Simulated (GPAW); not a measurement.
# A GW chain in GPAW: HfS2 (P-3m1), part 2 of 2

How does a plane-wave GW calculation on HfS2 (P-3m1) run from the first input to the gap?

GPAW 26.7.0; PBE and many-body steps on it, plane waves. Known limits of the many-body steps: not at the basis limit; no spin-orbit coupling.

So far. Step 3 (Bands along the symmetry lines): The gap is 1.187 eV, −0.038 eV from the run before at this level. Step 4 (Empty states on the mesh, 6×6×4 mesh, 167 bands): On this mesh the gap is 1.225 eV.

### 5. Screening and self-energy, 6×6×4 mesh, 157 bands, screening to 100 eV

Now the one-shot GW correction: screening in the RPA, then the self-energy of the levels asked for.

This step: G0W0 on PBE, plane waves, PAW.

run.py reads:

```python
import json
import numpy as np
from gpaw.mpi import world
from gpaw.response.g0w0 import G0W0

gw = G0W0('full.gpw',
    filename='gw',
    kpts=[0, 4, 23],
    bands=(10, 14),
    ecut=100,
    nbands=157,
    integrate_gamma='WS',
    ppa=True)
gw.calculate()
res = {mode: {k: v for k, v in r.items() if k != 'sigma_eskwn'}
       for mode, r in gw.all_results.items()}

if world.rank == 0:
    with open('result.json', 'w') as f:
        json.dump(res, f, default=lambda x: x.tolist())
```

Started as:

```sh
> mpirun -n 4 gpaw python run.py
```

Numbers of over 12 decimals in the logs are rounded to 6 here.

The program printed:

```text
Using integrator: PointIntegrator
FrequencyGridDescriptor(from 0.000+0.000j to 0.000+27.211j eV, 2 points)
Nonperiodic BCs:  [False False False]
Using integrator: PointIntegrator
FrequencyGridDescriptor(from 0.000+0.000j to 0.000+27.211j eV, 2 points)
Nonperiodic BCs:  [False False False]
  ___  _ _ _
 |   || | | |
 | | || | | |
 |__ ||_____|
 |___|

BZ k-points: Symmetries present (total): 12

  [... matrices ...]
144 k-points: 6 x 6 x 4 Monkhorst-Pack grid + [1/12,1/12,1/8]
24 k-points in the irreducible part of the Brillouin zone
       k-points in crystal coordinates                weights
   0:     0.00000000    0.00000000    0.00000000          1/144
   1:     0.00000000    0.00000000    0.25000000          2/144
   2:     0.00000000    0.00000000    0.50000000          1/144
   3:     0.16666667    0.00000000   -0.25000000          6/144
   4:     0.16666667    0.00000000    0.00000000          6/144
   5:     0.16666667    0.00000000    0.25000000          6/144
   6:     0.16666667    0.00000000    0.50000000          6/144
   7:     0.33333333   -0.16666667    0.00000000          6/144
   8:     0.33333333   -0.16666667    0.25000000         12/144
   9:     0.33333333   -0.16666667    0.50000000          6/144
          ...
  23:     0.50000000    0.50000000    0.50000000          3/144

Distributing spins, k-points and bands (1 x 3 x 4) over 4 processes
Number of blocks: 1

Quasi particle states:
k-points (IBZ indices): [0, 4, 23]
Band range: (10, 14)
  [... matrices ...]
Computational parameters:
Plane wave cut-off: 100 eV
Number of bands: 157
Coulomb cutoff: None
Broadening: 0.1 eV

fxc modes: GW
Kernel: RPA
Using Godby-Needs plasmon-pole approximation:
  Fitting energy: i*E0, E0 = 1.000 Hartree
Summing all q:

Calculating screened Coulomb potential
No Coulomb truncation
FrequencyGridDescriptor(from 0.000+0.000j to 0.000+27.211j eV, 2 points)
Removing empty qpoint cache files...

Calculating chi0 body with:
    Ground state adapter containing:
    Number of spins: 1
    Number of kpoints: 144
    Number of irreducible kpoints: 24
    Number of completely occupied states: 12
    Number of partially occupied states: 12
    Occupied states memory: 1.77978515625 M / cpu

    Linear response parametrization:
    q_c: [1.3877787807814457e-17, 1.3877787807814457e-17, 0.0]
    Number of frequency points: 2
    Planewave cutoff: 100.0
    Number of bands: 157
    Number of planewaves: 147
    Broadening (eta): 1e-06
    comm.size: 4
    kncomm.size: 4
    blockcomm.size: 1

    Memory estimate of potentially large arrays:
        chi0_wGG: 0.659454 M / cpu
Integrating chi0 body.

Symmetries of q_c:
    Direct symmetries (Uq -> q): 12
    Indirect symmetries (TUq -> q): 0
In total 12 allowed symmetries.

  [... matrices ...]
24 groups of equivalent kpoints. 83.333333% reduction.

Integral kind: response function
Integrating chi0 head and wings.

Symmetries of q_c:
    Direct symmetries (Uq -> q): 12
    Indirect symmetries (TUq -> q): 0
In total 12 allowed symmetries.

  [... matrices ...]
24 groups of equivalent kpoints. 83.333333% reduction.

Integral kind: response function wings

Calculating chi0 body with:
    Ground state adapter containing:
    Number of spins: 1
    Number of kpoints: 144
    Number of irreducible kpoints: 24
    Number of completely occupied states: 12
    Number of partially occupied states: 12
[... the further q-points ...]

Results:
f:      Occupation numbers
eps:     KS-eigenvalues [eV]
vxc:     KS vxc [eV]
exx:     Exact exchange [eV]
sigma:   Self-energies [eV]
dsigma:  Self-energy derivatives
Z:       Renormalization factors
qp:      QP-energies [eV]

k-point 0 (0): (0.000, 0.000, 0.000)                GW
band       f     eps     vxc     exx   sigma  dsigma       Z      qp
                                                                   GW
  10   1.000   4.780 -16.050 -18.254   1.643  -0.279   0.782   4.342
  11   1.000   4.780 -16.050 -18.254   1.643  -0.279   0.782   4.342
  12   0.000   6.835 -15.916 -10.809  -4.225  -0.249   0.800   7.542
  13   0.000   6.835 -15.916 -10.808  -4.225  -0.249   0.800   7.542

k-point 1 (4): (0.167, 0.000, 0.000)                GW
band       f     eps     vxc     exx   sigma  dsigma       Z      qp
                                                                   GW
  10   1.000   4.179 -15.648 -17.877   1.641  -0.279   0.782   3.719
  11   1.000   4.773 -15.726 -18.126   1.809  -0.286   0.778   4.314
  12   0.000   6.752 -15.365 -10.502  -4.066  -0.251   0.800   7.389
  13   0.000   7.590 -16.422 -11.131  -4.370  -0.261   0.793   8.319

k-point 2 (23): (0.500, 0.500, 0.500)                GW
band       f     eps     vxc     exx   sigma  dsigma       Z      qp
                                                                   GW
  10   1.000   3.754 -15.605 -18.422   2.091  -0.284   0.779   3.188
  11   1.000   3.915 -15.348 -18.154   2.088  -0.290   0.775   3.358
  12   0.000   6.005 -14.413 -10.078  -3.689  -0.248   0.801   6.523
  13   0.000   8.851 -18.103 -11.822  -5.102  -0.267   0.790   9.781
```

Run time: 4.3 min. Hardware: 4 MPI ranks of Arm Neoverse V1, shared host; peak memory 1.5 GiB.

Numbers from this step:

| Property | Result |
| --- | --- |
| G0W0 gap on the points computed | 2.182 eV |
| least direct G0W0 gap on the computed points | 3.075 eV |
| Z at the valence top | 0.7818 |
| Z at the conduction bottom | 0.8012 |
| starting gap on the mesh | 1.225 eV |
| k of the valence top | 0, 0, 0 |
| k of the conduction bottom | 0.5, 0.5, 0.5 |

The gap on the mesh goes from 1.23 eV to 2.18 eV, a correction of +0.96 eV.

Limits: finite bands, cutoff and mesh; no spin-orbit coupling. v1 is the top filled band, c1 the lowest empty one. Levels before and after the correction, in eV, zero at the valence-band top of each column:

```
           conduction bottom  valence top
Kohn-Sham               1.23         0.00
     G0W0               2.18         0.00
```

```csv
,level,energy (eV)
Kohn-Sham,Γ v2-v1,0.000
Kohn-Sham,Γ c1-c2,2.055
Kohn-Sham,(0.5 0.5 0.5) v2,-1.026
Kohn-Sham,(0.5 0.5 0.5) v1,-0.865
Kohn-Sham,(0.5 0.5 0.5) c1,1.225
Kohn-Sham,(0.5 0.5 0.5) c2,4.071
G0W0,Γ v2-v1,0.000
G0W0,Γ c1-c2,3.200
G0W0,(0.5 0.5 0.5) v2,-1.153
G0W0,(0.5 0.5 0.5) v1,-0.983
G0W0,(0.5 0.5 0.5) c1,2.182
G0W0,(0.5 0.5 0.5) c2,5.440
```

### 6. Where the time went

Times are wall times on 4 MPI ranks of Arm Neoverse V1, shared host, good to a factor of about two.

| step | time | share | memory (GiB) |
| --- | --- | --- | --- |
| ground state | 6.7 s | 2 % | 0.63 |
| bands along the symmetry lines | 12 s | 4 % | 0.71 |
| empty states on the mesh | 28 s | 9 % | 1.4 |
| screening and self-energy | 4.3 min | 85 % | 1.5 |

### 7. What came out

| Property | Result |
| --- | --- |
| PBE gap | 1.19 eV, indirect |
| G0W0 gap on the mesh | 2.18 eV |
| G0W0 gap over the zone (rigid shift) | 2.14 eV |
| GW settings | 6×6×4 mesh, 157 bands, screening to 100 eV, Godby-Needs plasmon pole |
| known limits | not at the basis limit; no spin-orbit coupling |

What this shows: G0W0 moves the gap on the mesh from 1.23 eV to 2.18 eV (+0.96 eV), with Z of 0.78 and 0.80 at the edges. The mesh misses the band edges by 0.04 eV in all; a rigid shift gives 2.14 eV for the zone. Only 3 of the mesh's irreducible points were corrected, so a valley elsewhere could overtake. The dearest step here is «screening and self-energy». Against experiment, by G0W0@PBE: the gap of 2.14 eV lies +0.18 eV from the measured 1.96 eV (indirect, quoted 2022). The calculation has static nuclei and no excitons; a measured gap holds zero-point and thermal motion, which mostly lowers it. Bands and cutoff are finite, so the gap is not at the basis limit. The miss can reach some tenths of an eV and take either sign; the mesh is an error of its own. These stock PAW sets were not made for GW; the filled d or f shell of Hf lies in the frozen core, which bears on start and correction. In the G0W0 run levels were corrected at 3 k points alone, so a gap called «on the mesh» is the least over those, and an edge elsewhere would be missed. The many-body steps are scalar-relativistic: spin-orbit coupling is not in them.

[Paths, hosts, dates, memory and timing lines, banners, echoed tables and standing remarks are left out of the program output.]

[Logs are printed without paths, hosts, clocks, repeated set-up lines and the standing remarks that a program may print on its own settings, such as how far it seeks lower states.]

[Runs of the session that timed out or met a known fault of the program may be left out.]

[Hosts, paths, dates, database ids (printed as entryN), source tags and the programs' standing remarks are cut or masked in the printed files.]
